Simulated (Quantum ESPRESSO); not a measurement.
# Plane-wave count, real-space grid and wave-function memory for a four-atom cell of hexagonal cobalt

Before a plane-wave calculation is started, its size can be estimated from the cell and two cutoffs. For hexagonal cobalt we ask how many reciprocal-lattice vectors carry the density, how fine a real-space grid they need, and how much memory the wave functions take. The answers help in choosing a machine and in judging what a higher cutoff would cost.

## Counting vectors in a sphere

A plane wave of wave vector $\mathbf G$ has kinetic energy $\hbar^2G^2/2m_0$. The condition

$$\frac{\hbar^2G^2}{2m_0}\le E$$

therefore selects the reciprocal-lattice vectors inside a sphere of radius $G=\sqrt{E/(\hbar^2/2m_0)}$. Each vector owns a volume $(2\pi)^3/V$ of reciprocal space, where $V$ is the cell volume. Replacing the count of discrete points by a ratio of volumes gives

$$N=\frac{4\pi G^3/3}{(2\pi)^3/V}=\frac{VG^3}{6\pi^2}.$$

This is the only approximation in the count. The true number jumps as whole shells of vectors enter the sphere, and the relative scatter is smaller for large cells.

A wave function is cut off at $E_c$. Its product with its own conjugate contains differences of two wave vectors, which reach twice the radius, so the density needs $E_\rho=4E_c$. Ultrasoft and PAW methods add augmentation charges near the nuclei. These vary more sharply and call for a larger ratio.

Since $N\propto E^{3/2}$, the number of plane waves in a wave function follows from that of the density:

$$N_{pw}=\frac{N_G}{(E_\rho/E_c)^{3/2}}.$$

At a general k-point the sphere is centred away from the origin, so the actual number varies a little from one k-point to the next.

## From the sphere to a grid and to memory

For a reciprocal-lattice vector, $\mathbf G\cdot\mathbf a_i=2\pi m_i$ with integer $m_i$. Because $|\mathbf G\cdot\mathbf a_i|\le G_\rho|a_i|$, the index is bounded by

$$|m_i|\le\frac{G_\rho|a_i|}{2\pi}.$$

Indices from $-m_i$ to $m_i$ need $2m_i+1$ grid points. Fast Fourier transforms work best on products of small primes, so this number is raised, where necessary, to the next one with no prime factor above 5.

A double-precision complex number takes 16 bytes. With $N_b$ states at each of $N_k$ k-points and $N_s$ spin channels, the coefficients occupy

$$M_\psi=16\,N_{pw}N_bN_kN_s\ \text{bytes}.$$

## The cobalt cell

The starting structure came from the Crystallography Open Database. The cell consists of two ordinary unit cells stacked along the hexagonal axis, so that it can hold an antiferromagnetic order. This is a trial order; cobalt itself is ferromagnetic. The potentials are ultrasoft.

| quantity | symbol | value | unit | origin |
| --- | --- | --- | --- | --- |
| volume of the cell | $V$ | 44.32 | Å³ | from the cell |
| length of cell vector 1 | $∣a_1∣$ | 2.507 | Å | from the cell |
| length of cell vector 2 | $∣a_2∣$ | 2.507 | Å | from the cell |
| length of cell vector 3 | $∣a_3∣$ | 8.14 | Å | from the cell |
| cutoff of the wave functions | $E_c$ | 544.2 | eV | setting of the run |
| cutoff of the density | $E_\rho$ | 3810 | eV | setting of the run |
| potentials | $\text{set}$ | GBRV 1.5 PBE | – | setting of the run |
| states at each k-point | $N_b$ | 44 | – | computed [1] |
| irreducible k-points | $N_k$ | 88 | – | computed [1] |
| spin channels | $N_s$ | 2 | – | setting of the run |
| hardware | $\text{host}$ | Intel(R) Xeon(R) Platinum 8375C CPU @ 2.90GHz (Ice Lake), 4 processes in 4 pools of k-points | – | computed [1] |

[1] Computed: Quantum ESPRESSO 7.5, DFT, PBE, plane waves with GBRV 1.5 PBE potentials, no spin-orbit coupling.

Constants: $\hbar^2/2m_0$ = 3.81 eV Å².

The ratio of the cutoffs is

$$\frac{E_\rho}{E_c}=\frac{3810\ \text{eV}}{544.2\ \text{eV}}=7.00,$$

well above the 4 that the wave functions alone would require. The radius of the density sphere is

$$G_\rho=\sqrt{\frac{3810\ \text{eV}}{3.81\ \text{eV Å}^2}}=31.623\ \text{Å}^{-1},$$

and the number of vectors within it is

$$N_G=\frac{44.32\ \text{Å}^3\times(31.623\ \text{Å}^{-1})^3}{6\pi^2}=\frac{1.402\times10^{6}}{6\pi^2}\approx23670.$$

Each wave function then has

$$N_{pw}=\frac{23670}{7.00^{1.5}}\approx1280$$

coefficients.

For the grid, the two equal in-plane vectors give

$$\frac{G_\rho|a_1|}{2\pi}=\frac{31.623\times2.507}{2\pi}=12.62.$$

The largest integer index is 12, and $2\times12+1=25=5^2$ is already an allowed number. Along the third vector,

$$\frac{G_\rho|a_3|}{2\pi}=\frac{31.623\times8.140}{2\pi}=40.97,$$

so the largest index is 40 and $2\times40+1=81=3^4$, again allowed. The points lie about 0.1 Å apart in all three directions. The sphere fills a share

$$f=\frac{23670}{25\times25\times81}=0.468$$

of this grid. The rest is the price of enclosing a sphere in a skewed box.

The wave functions at all k-points and both spins take

$$M_\psi=\frac{16\times1280\times44\times88\times2}{2^{20}}=\frac{9.011\times10^{5}\times88\times2}{2^{20}}=151\ \text{MiB}.$$

Raising $E_\rho$ alone leaves this figure unchanged and costs only grid work. Raising $E_c$ increases it as $E_c^{3/2}$ for a fixed number of states, and also enlarges every matrix operation.

## Against the program's own figures

| quantity | estimate | reference | unit | estimate less reference |
| --- | --- | --- | --- | --- |
| vectors of the density, against the program's count | 23670 | 23685 (a) | – | −15 (−0.1 %) |
| grid along vector 1, against the grid used | 25 | 25 (a) | – | 0 |
| grid along vector 2, against the grid used | 25 | 25 (a) | – | 0 |
| grid along vector 3, against the grid used | 81 | 90 (a) | – | −9.00 |
| wave functions, beside the peak memory of the run | 151 | 500 (a) | MiB | −349 (−70 %) |

(a) Full calculation, as in [1].

The vector count agrees with the program's. The difference of 15 is less than one general star of the hexagonal lattice, which contains 24 symmetry-equivalent vectors, so a volume estimate cannot be expected to do better.

The in-plane grid is reproduced, but along $\mathbf a_3$ the program uses 90 points instead of 81. A general margin of one on the index is not the cause, since it would have given 27 points in the plane. Symmetry offers a likely explanation. The screw axis of hexagonal cobalt is not responsible: in this doubled cell it shifts by a quarter of $\mathbf a_3$, and the antiferromagnetic order removes it. The order does leave an inversion between layers of like spin, which can appear as an inversion about the cell's origin combined with a shift by half of $\mathbf a_3$. A grid maps onto itself under such a shift only if its number of points is even. The next even number after 81 with no prime factor above 5 is 90.

An index of 41 would require 83 points, which also rounds up to 90, but the bound of 40.97 excludes that index, and the unrounded cell length does not change this. The symmetry condition is therefore the better-supported cause, though the grid size alone does not prove it.

The memory figures measure different things. The 500 MiB peak also includes grids, augmentation tables, mixing history and work arrays, while wave functions may be kept on disk. The k-points were divided among four processes, so each would hold only about a quarter of $M_\psi$ even with everything in memory; whether the peak refers to one process or to all four thus changes the comparison. One complex array on the program's grid takes only about 0.9 MB, so a few such arrays cannot account for the difference. Tables and work arrays are plausible larger contributors, but this is conjecture. For a cell this small, $M_\psi$ gives the storage for the wave functions, not the memory to reserve for the run.

The run (Quantum ESPRESSO's pw.x, SCF, PBE, spin-polarised, Co, 4 atoms, k-mesh 14×14×4, cutoff 544.2 eV) took 30 s on 4 MPI ranks of Intel Xeon Platinum 8375C at 2.90GHz (Ice Lake), shared host.
